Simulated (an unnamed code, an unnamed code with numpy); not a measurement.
## CeO2: Seebeck coefficient, 900 K against p-type doping, fitted and tested on a withheld row

System: CeO2, 2 Ce and 4 O in the cell, space group P4_2/mnm. Cell as run: a = 5.076, b = 5.076, c = 3.604 Å, angles 90.0, 90.0, 90.0°, 6 atoms. From the study “Band extrema and thermoelectric coefficients of CeO2”.

Method: DFT PBEsol, scalar-relativistic, plane waves, PAW; PAW set soft_1 (unnamed code). Settings shared by all rows: cutoff 600 eV. At 300 K and 1e18 cm⁻³ the holes give a Lorenz number of 2.63e-8 V²/K², against 1.86e-8 for one parabolic band: non-parabolic or further bands raise it, and so does an edge that the interpolation resolves poorly, so the value is rough. Semilocal functionals usually give gaps that are too small, and light masses that are too light along with them. Spin–orbit coupling is left out, which can shift and split bands of the heavier elements. The run has no spin, although the cell holds d or f elements that can carry moments.

Boltzmann transport in rigid bands with a constant relaxation time, without phonon drag. Mean of the diagonal.

Computed values, one withheld:

```csv
p-type doping (cm⁻³),"Seebeck coefficient, 900 K (μV/K)"
1.000e17,1038.1
1.000e18,840.4
3.000e18,745.8
1.000e19,642.1
3.000e19,?
1.000e20,444.7
3.000e20,352.1
1.000e21,254.3
```

Q: What Seebeck coefficient, 900 K should the row at p-type doping = 3.000e19 cm⁻³ hold? Fit a suitable law to the other rows.

**Law.** For a non-degenerate semiconductor the Seebeck coefficient moves by (k/e) ln 10 = 198 μV/K for each decade of carriers, a straight line in log10 n. Only rows with |S| over 200 μV/K (a picked bound, near the onset of degeneracy) and past any maximum of |S| are used. In symbols, S = c0 + c1 log10 n, with Seebeck coefficient, 900 K in μV/K.

**Fit.** Least squares on 7 rows: the means are 19.1363 for log10 n and 616.786 for the value; the sums about the means are Sxx = 12.325 and Sxy = -2421.72. So c1 = Sxy/Sxx = -196.487 and c0 = 616.786 − c1 × 19.1363 = 4376.82.

```csv
p-type doping (cm⁻³),log10 n,computed,fit,computed − fit
1.000e17,17,1038.1,1036.54,1.56
1.000e18,18,840.4,840.05,0.35
3.000e18,18.477,745.8,746.33,-0.53
1.000e19,19,642.1,643.57,-1.47
1.000e20,20,444.7,447.08,-2.38
3.000e20,20.477,352.1,353.36,-1.26
1.000e21,21,254.3,250.59,3.71
```

The slope is -196 μV/K a decade, 99 % of the non-degenerate 198.

**Prediction.** At p-type doping = 3.000e19 cm⁻³, log10 n = 19.477, so the law predicts 549.84 μV/K. The computed value is 547.7 μV/K, 2.14 below the prediction (0.4 % of it). The row lies between fitted rows, so this is an interpolation. The miss is about equal to the rms residual of the fit, 1.93.

Measured cost of this study's runs, whether or not they are used above (unnamed code, PBEsol, CeO2, 6 atoms, cutoff 600 eV), all on 4 threads of Arm Neoverse V2, shared host:

| run | k-mesh | dense mesh | runs | wall time |
| --- | --- | --- | --- | --- |
| SCF | 4×4×6 | – | 1 | 3 s |
| cell relaxation | 6×6×6 | – | 2 | 16 to 22 s each |
| SCF, dense-mesh levels and bands, from a saved state | 6×6×6 | 10×10×14 | 1 | 12 s |
| SCF and states at listed k-points, from a saved state | 6×6×6 | – | 1 | 12 s |

Each time is that of one step. Some steps read the files of earlier runs, which need not all be listed here.

[Launcher and loader lines and one remark on files are left out of these logs.]

[Logs are printed without paths, hosts, clocks, repeated set-up lines and the standing remarks that a program may print on its own settings, such as how far it seeks lower states.]

[Hosts, paths, dates, database ids (printed as entryN), source tags and the programs' standing remarks are cut or masked in the printed files.]
